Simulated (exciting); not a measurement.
# Electron–core-hole interaction in the Sn L₃ spectrum of ZnSnO3

Aim: the Sn L₃ absorption edge of ZnSnO3 with the electron–hole interaction treated explicitly, and what each term of the kernel does.

Calculated with exciting sodium; X-ray absorption, core-level Bethe-Salpeter equation, exchange and statically screened direct term, Tamm-Dancoff, all-electron LAPW+lo LDA.

This is a report of a sequence of runs, with most program output left out.

### Step 1. The structure

It takes space group R3c (No. 161, trigonal). The conventional cell has a = 5.351 Å, b = 5.351 Å, c = 14.224 Å, α = 90.00°, β = 90.00°, γ = 120.00°. Nearest to Sn lie 6 O at 2.07 to 2.13 Å. Nearest to Zn lie 6 O at 2.03 to 2.36 Å. Nearest to O lie 2 Zn at 2.03 to 2.36 Å and 2 Sn at 2.07 to 2.13 Å. Farther neighbours and most contacts between anions are not listed.

Structure file:

```cif
data_structure
_symmetry_space_group_name_H-M 'P 1'
_symmetry_Int_Tables_number 1
_cell_length_a 5.6591
_cell_length_b 5.6591
_cell_length_c 5.6591
_cell_angle_alpha 56.428
_cell_angle_beta 56.428
_cell_angle_gamma 56.428
_cell_volume 117.57
loop_
_atom_site_label
_atom_site_type_symbol
_atom_site_fract_x
_atom_site_fract_y
_atom_site_fract_z
_atom_site_occupancy
Sn1 Sn 0.50184 0.50184 0.50184 1
Sn2 Sn 0.00184 0.00184 0.00184 1
Zn3 Zn 0.78407 0.78407 0.78407 1
Zn4 Zn 0.28407 0.28407 0.28407 1
O5 O 0.39277 0.10711 0.71281 1
O6 O 0.71281 0.39277 0.10711 1
O7 O 0.10711 0.71281 0.39277 1
O8 O 0.21281 0.60711 0.89277 1
O9 O 0.60711 0.89277 0.21281 1
O10 O 0.89277 0.21281 0.60711 1
```

Differences between curves are given as r.m.s. difference over r.m.s. height.

### Step 2. The self-consistent potential

The species files are the program's own, with muffin-tin radii set in the input.

File input.xml:

```
<input>
  <title>ZnSnO3</title>
  <structure speciespath="." autormt="false" epslat="1.0e-5">
    <crystal>
      <basevect>5.0558583826 2.9190011981 8.9601025805</basevect>
      <basevect>-5.0558583826 2.9190011981 8.9601025805</basevect>
      <basevect>0.0000000000 -5.8380023963 8.9601025805</basevect>
    </crystal>
    <species speciesfile="Sn.xml" rmt="2.241">
      <atom coord="0.5018440000 0.5018440000 0.5018440000"/>
      <atom coord="0.0018440000 0.0018440000 0.0018440000"/>
    </species>
    <species speciesfile="Zn.xml" rmt="2.153">
      <atom coord="0.7840720000 0.7840720000 0.7840720000"/>
      <atom coord="0.2840720000 0.2840720000 0.2840720000"/>
    </species>
    <species speciesfile="O.xml" rmt="1.561">
      <atom coord="0.3927690000 0.1071060000 0.7128080000"/>
      <atom coord="0.7128080000 0.3927690000 0.1071060000"/>
      <atom coord="0.1071060000 0.7128080000 0.3927690000"/>
      <atom coord="0.2128080000 0.6071060000 0.8927690000"/>
      <atom coord="0.6071060000 0.8927690000 0.2128080000"/>
      <atom coord="0.8927690000 0.2128080000 0.6071060000"/>
    </species>
  </structure>
  <groundstate do="fromscratch" xctype="LDA_PW" ngridk="3 3 3" rgkmax="6.5" gmaxvr="14" nempty="8" swidth="0.001" maxscl="100" epsengy="1e-5"/>
</input>
```

Run with:

```sh
OMP_NUM_THREADS=1 mpirun -n 2 exciting
```

Wall time 4.8 min (2 MPI ranks of Intel Xeon at 2.70GHz, shared host).

The mesh shows a gap of 0.99 eV. Core levels (Dirac, from the valence top):

```tsv
atom	level	energy (eV)
Sn	2s1/2	-4365.7
Sn	2p1/2	-4079.8
Sn	2p3/2	-3849.5
Sn	3s1/2	-836.9
Sn	3p1/2	-720.6
Sn	3p3/2	-678.5
Sn	3d3/2	-472.2
Sn	3d5/2	-463.5
Sn	4s1/2	-127.3
```

### Step 3. A richer basis for the empty states

Each species file gets more local orbitals, built from u and its energy derivative at 0.15 Ha and u at 0.9 Ha.

input.xml is that of step 2.

File SPECIES.xml, added lines:

```
<lo l="L">  <!-- L = 0, 1, 2 -->
  <wf matchingOrder="0" trialEnergy="0.1500" searchE="false"/>
  <wf matchingOrder="1" trialEnergy="0.1500" searchE="false"/>
  <wf matchingOrder="0" trialEnergy="0.9000" searchE="false"/>
</lo>
```

Run with:

```sh
OMP_NUM_THREADS=1 mpirun -n 2 exciting
```

Run time: 3.9 min. Hardware: 2 MPI ranks.

Against the first ground state the total energy moves by -8 meV an atom and the gap by -0.01 eV.

### Step 4. Screening, kernels and BSE for Sn atom 1

The absorber has 3 O at 2.07 Å and 3 O at 2.13 Å (distorted octahedral, site symmetry 3).

Changes to input.xml since step 3:

```diff
@@ -25,3 +25,19 @@
   </structure>
-  <groundstate do="fromscratch" xctype="LDA_PW" ngridk="3 3 3" rgkmax="6.5" gmaxvr="14" nempty="8" swidth="0.001" maxscl="100" epsengy="1e-5"/>
+  <groundstate do="skip" xctype="LDA_PW" ngridk="3 3 3" rgkmax="6.5" gmaxvr="14" nempty="8" swidth="0.001" maxscl="100" epsengy="1e-5"/>
+  <xs xstype="BSE" ngridk="3 3 3" ngridq="3 3 3" vkloff="0.097 0.273 0.493" rgkmax="6.5" nempty="44" gqmax="3" lmaxapwwf="5" lmaxemat="3" broad="0.05071" tevout="true">
+    <energywindow intv="141.060 142.677" points="439"/>
+    <screening screentype="full" nempty="72"/>
+    <BSE xas="true" xasspecies="1" xasatom="1" xasedge="L3" bsetype="singlet" nstlxas="1 40"/>
+    <qpointset>
+      <qpoint>0 0 0</qpoint>
+    </qpointset>
+    <plan>
+      <doonly task="xsgeneigvec"/>
+      <doonly task="writepmatxs"/>
+      <doonly task="scrgeneigvec"/>
+      <doonly task="scrwritepmat"/>
+      <doonly task="screen"/>
+      <doonly task="scrcoulint"/>
+    </plan>
+  </xs>
 </input>
```

File input.xml for the exchange start (cutoff and plan only):

```
  gqmax="2"
  <plan>
    <doonly task="exccoulint"/>
  </plan>
```

File input.xml for the last start (plan only):

```
  <plan>
    <doonly task="bse"/>
  </plan>
```

Run with:

```sh
OMP_NUM_THREADS=1 mpirun -n 2 exciting
OMP_NUM_THREADS=1 mpirun -n 2 exciting
OMP_NUM_THREADS=2 exciting
```

The job ended after 59 min (2 MPI ranks).

Wall time by task: xsgeneigvec 52 s, writepmatxs 28 s, scrgeneigvec 54 s, scrwritepmat 26 s, screen 17 min, scrcoulint 13 min, exccoulint 24 min, bse 2.4 min.

The Sn L₃ spectrum of Sn atom 1 (energy from the Kohn–Sham onset, core level to the lowest empty state found on the meshes used, 3850.45 eV; the ground-state mesh sets it, and the shifted mesh has its lowest transition 0.66 eV above it; Im ε scaled to the maximum of the singlet run; cut below the end of the band set):

```tsv
E (eV)	isotropic	ε ⊥ c	ε ∥ c
-7.0	0.03	0.03	0.03
-6.5	0.03	0.03	0.03
-6.0	0.03	0.03	0.03
-5.5	0.03	0.03	0.04
-5.0	0.04	0.04	0.04
-4.5	0.04	0.04	0.04
-4.0	0.05	0.05	0.05
-3.5	0.06	0.05	0.06
-3.0	0.07	0.06	0.07
-2.5	0.08	0.08	0.08
-2.0	0.10	0.09	0.10
-1.5	0.12	0.12	0.13
-1.0	0.16	0.16	0.18
-0.5	0.21	0.20	0.23
0.0	0.24	0.23	0.27
0.5	0.25	0.24	0.28
1.0	0.24	0.23	0.26
1.5	0.23	0.22	0.25
2.0	0.22	0.22	0.23
2.5	0.22	0.22	0.23
3.0	0.22	0.22	0.22
3.5	0.23	0.24	0.23
4.0	0.25	0.25	0.24
4.5	0.27	0.27	0.26
5.0	0.29	0.30	0.28
5.5	0.32	0.33	0.30
6.0	0.36	0.37	0.34
6.5	0.40	0.41	0.38
7.0	0.45	0.47	0.43
7.5	0.52	0.54	0.49
8.0	0.61	0.63	0.57
8.5	0.70	0.72	0.66
9.0	0.78	0.80	0.74
9.5	0.83	0.85	0.81
10.0	0.87	0.87	0.87
10.5	0.91	0.90	0.94
11.0	0.96	0.93	1.01
11.5	0.99	0.96	1.05
12.0	1.00	0.97	1.05
12.5	0.97	0.95	1.01
13.0	0.92	0.90	0.95
13.5	0.86	0.85	0.89
14.0	0.82	0.81	0.85
14.5	0.79	0.78	0.82
15.0	0.78	0.77	0.82
15.5	0.80	0.77	0.84
16.0	0.82	0.80	0.86
16.5	0.86	0.85	0.90
17.0	0.91	0.89	0.94
17.5	0.94	0.92	0.97
18.0	0.94	0.93	0.97
18.5	0.93	0.92	0.95
19.0	0.93	0.93	0.92
19.5	0.92	0.93	0.90
20.0	0.91	0.93	0.88
20.5	0.89	0.91	0.85
21.0	0.86	0.88	0.82
```

Maxima (height): 0.4 eV (0.25), 11.8 eV (1.00) and 17.8 eV (0.94).

The Hamiltonian has 4320 rows. The lowest groups of eigenvalues and the brightest ones, on the scale above (the program counts from the shifted mesh's onset, 0.66 eV higher). Core spinors bring spin-forbidden partners, so dark means forbidden by spin or by symmetry, and the shifted mesh splits states that symmetry would keep together:

```tsv
energy (eV)	states within 10 meV	relative strength
-0.098	4	1.00
0.453	4	0.48
0.920	4	0.064
1.093	4	0.058
1.250	4	0.15
1.520	4	0.051
11.727	4	0.32
11.797	4	0.29
16.790	4	0.26
17.240	4	0.23
17.541	4	0.21
```

### Step 5. Independent particles

Changes to input.xml since step 4:

```diff
@@ -29,3 +29,3 @@
     <screening screentype="full" nempty="72"/>
-    <BSE xas="true" xasspecies="1" xasatom="1" xasedge="L3" bsetype="singlet" nstlxas="1 40"/>
+    <BSE xas="true" xasspecies="1" xasatom="1" xasedge="L3" bsetype="IP" nstlxas="1 40"/>
     <qpointset>
@@ -34,8 +34,3 @@
     <plan>
-      <doonly task="xsgeneigvec"/>
-      <doonly task="writepmatxs"/>
-      <doonly task="scrgeneigvec"/>
-      <doonly task="scrwritepmat"/>
-      <doonly task="screen"/>
-      <doonly task="scrcoulint"/>
+      <doonly task="bse"/>
     </plan>
```

Run with:

```sh
OMP_NUM_THREADS=2 exciting
```

Run time: 4.5 s. Hardware: 2 threads.

Maxima (height): 4.0 eV (0.26) and 13.9 eV (0.85); the curve is highest at the end of the window. Against the singlet run the r.m.s. difference is 28 %. Moving the earlier curve by +2.5 eV leaves 16 %. The highest maximum lies at 13.9 eV (0.85), against 11.8 eV (1.00).

### Step 6. Exchange alone

Changes to input.xml since step 5:

```diff
@@ -29,3 +29,3 @@
     <screening screentype="full" nempty="72"/>
-    <BSE xas="true" xasspecies="1" xasatom="1" xasedge="L3" bsetype="IP" nstlxas="1 40"/>
+    <BSE xas="true" xasspecies="1" xasatom="1" xasedge="L3" bsetype="RPA" nstlxas="1 40"/>
     <qpointset>
```

Run with:

```sh
OMP_NUM_THREADS=2 exciting
```

Wall time 2.8 min (2 threads).

Maxima (height): 4.0 eV (0.26) and 13.9 eV (0.85); the curve is highest at the end of the window. The spectrum is that of the independent-particle run within 1 %.

### Step 7. Direct term alone

Changes to input.xml since step 6:

```diff
@@ -29,3 +29,3 @@
     <screening screentype="full" nempty="72"/>
-    <BSE xas="true" xasspecies="1" xasatom="1" xasedge="L3" bsetype="RPA" nstlxas="1 40"/>
+    <BSE xas="true" xasspecies="1" xasatom="1" xasedge="L3" bsetype="triplet" nstlxas="1 40"/>
     <qpointset>
```

Run with:

```sh
OMP_NUM_THREADS=2 exciting
```

Wall time 3.1 min (2 threads).

Maxima (height): 0.4 eV (0.25), 11.8 eV (1.00) and 17.8 eV (0.94). The spectrum is that of the singlet run within 1 %.

### Step 8. Local-field cutoff

Changed against the first singlet run: cutoff of the screened term (bohr⁻¹) from 3 to 1.5 and cutoff of the exchange term (bohr⁻¹) from 2 to 1.5.

Changes to input.xml since step 7:

```diff
@@ -26,6 +26,6 @@
   <groundstate do="skip" xctype="LDA_PW" ngridk="3 3 3" rgkmax="6.5" gmaxvr="14" nempty="8" swidth="0.001" maxscl="100" epsengy="1e-5"/>
-  <xs xstype="BSE" ngridk="3 3 3" ngridq="3 3 3" vkloff="0.097 0.273 0.493" rgkmax="6.5" nempty="44" gqmax="3" lmaxapwwf="5" lmaxemat="3" broad="0.05071" tevout="true">
+  <xs xstype="BSE" ngridk="3 3 3" ngridq="3 3 3" vkloff="0.097 0.273 0.493" rgkmax="6.5" nempty="44" gqmax="1.5" lmaxapwwf="5" lmaxemat="3" broad="0.05071" tevout="true">
     <energywindow intv="141.060 142.677" points="439"/>
     <screening screentype="full" nempty="72"/>
-    <BSE xas="true" xasspecies="1" xasatom="1" xasedge="L3" bsetype="triplet" nstlxas="1 40"/>
+    <BSE xas="true" xasspecies="1" xasatom="1" xasedge="L3" bsetype="singlet" nstlxas="1 40"/>
     <qpointset>
@@ -34,3 +34,6 @@
     <plan>
-      <doonly task="bse"/>
+      <doonly task="xsgeneigvec"/>
+      <doonly task="screen"/>
+      <doonly task="scrcoulint"/>
+      <doonly task="exccoulint"/>
     </plan>
```

Run with:

```sh
OMP_NUM_THREADS=1 mpirun -n 2 exciting
```

Run time: 16 min. Hardware: 2 MPI ranks.

The run was cut off at its time limit.

### Step 9. Coarser mesh

Changed against the first singlet run: k mesh from 3×3×3 to 2×2×2.

Changes to input.xml since step 8:

```diff
@@ -26,3 +26,3 @@
   <groundstate do="skip" xctype="LDA_PW" ngridk="3 3 3" rgkmax="6.5" gmaxvr="14" nempty="8" swidth="0.001" maxscl="100" epsengy="1e-5"/>
-  <xs xstype="BSE" ngridk="3 3 3" ngridq="3 3 3" vkloff="0.097 0.273 0.493" rgkmax="6.5" nempty="44" gqmax="1.5" lmaxapwwf="5" lmaxemat="3" broad="0.05071" tevout="true">
+  <xs xstype="BSE" ngridk="2 2 2" ngridq="2 2 2" vkloff="0.097 0.273 0.493" rgkmax="6.5" nempty="44" gqmax="3" lmaxapwwf="5" lmaxemat="3" broad="0.05071" tevout="true">
     <energywindow intv="141.060 142.677" points="439"/>
@@ -35,5 +35,7 @@
       <doonly task="xsgeneigvec"/>
+      <doonly task="writepmatxs"/>
+      <doonly task="scrgeneigvec"/>
+      <doonly task="scrwritepmat"/>
       <doonly task="screen"/>
       <doonly task="scrcoulint"/>
-      <doonly task="exccoulint"/>
     </plan>
```

File input.xml for the exchange start (cutoff and plan only):

```
  gqmax="2"
  <plan>
    <doonly task="exccoulint"/>
  </plan>
```

Run with:

```sh
OMP_NUM_THREADS=1 mpirun -n 2 exciting
OMP_NUM_THREADS=1 mpirun -n 2 exciting
```

It took 7.7 min on 2 MPI ranks.

The run was cut off at its time limit.

### Step 10. The levels of theory side by side

```tsv
level	curve passes 0.15 (eV)	highest maximum (eV)	its height
IP	1.9	13.9	0.85
RPA	1.9	13.9	0.85
direct only	-1.1	11.8	1.00
singlet	-1.1	11.8	1.00
```

```tsv
E (eV)	IP	RPA	direct only	singlet
-7.0	0.02	0.02	0.03	0.03
-6.0	0.02	0.02	0.03	0.03
-5.0	0.02	0.02	0.04	0.04
-4.0	0.03	0.03	0.05	0.05
-3.0	0.03	0.03	0.07	0.07
-2.0	0.04	0.04	0.10	0.10
-1.0	0.05	0.05	0.16	0.16
0.0	0.07	0.07	0.24	0.24
1.0	0.10	0.10	0.24	0.24
2.0	0.16	0.16	0.22	0.22
3.0	0.23	0.23	0.22	0.22
4.0	0.26	0.26	0.25	0.25
5.0	0.25	0.25	0.29	0.29
6.0	0.25	0.25	0.36	0.36
7.0	0.27	0.27	0.45	0.45
8.0	0.33	0.33	0.61	0.61
9.0	0.42	0.42	0.78	0.78
10.0	0.51	0.51	0.87	0.87
11.0	0.59	0.59	0.96	0.96
12.0	0.69	0.69	1.00	1.00
13.0	0.81	0.81	0.92	0.92
14.0	0.85	0.85	0.82	0.82
15.0	0.81	0.81	0.78	0.78
16.0	0.79	0.79	0.82	0.82
17.0	0.84	0.84	0.91	0.91
18.0	0.96	0.96	0.94	0.94
19.0	1.05	1.05	0.93	0.93
20.0	1.12	1.12	0.91	0.91
21.0	1.17	1.17	0.86	0.86
```

### Step 11. What came out

- absorber and edge: Sn L₃, atom 1
- surroundings: 3 O at 2.07 Å and 3 O at 2.13 Å (distorted octahedral, site symmetry 3)
- first bright state: -0.10 eV from the Kohn–Sham onset, on this mesh
- highest maximum: 11.8 eV
- cost of the BSE run: 59 min on 2 MPI ranks of Intel Xeon at 2.70GHz, shared host; the last task ran on as many threads

In words: Is a core exciton bound? Undecided on this mesh: the first bright state (over 5 % of the brightest) lies at -0.10 eV from the Kohn–Sham onset and at -0.76 eV from the lowest bare transition of its own mesh. Exchange alone changes the independent-particle spectrum by 0.0 % r.m.s. Leaving exchange out of the full kernel changes the spectrum by 0.0 % r.m.s. Binding energies aren't converged on 27 k points, and fine structure above the first lines is partly noise of the mesh. The kernel cutoff is low for a compact core orbital, so the effect of exchange is a lower bound. The zero comes from the unshifted 3×3×3 ground-state mesh; it is exact only where the band minimum lies on that mesh. The conduction states carry no spin here, so the exchange coupling to the spinor core hole is only partly held. This core level is treated alone, with no coupling to its spin–orbit partner. The Kohn–Sham onset, 3850 eV, is no photon energy (tabulated edge of the element: 3929 eV): the scale needs a rigid shift. No quasiparticle correction widens the gap or stretches the bands. Vibrations and energy-dependent lifetimes are left out. The structure is a Materials Project entry, computed there, and may be a hypothetical form.

[Logs are printed without paths, hosts, clocks, repeated set-up lines and the standing remarks that a program may print on its own settings, such as how far it seeks lower states.]

[Hosts, paths, dates, database ids (printed as entryN), source tags and the programs' standing remarks are cut or masked in the printed files.]
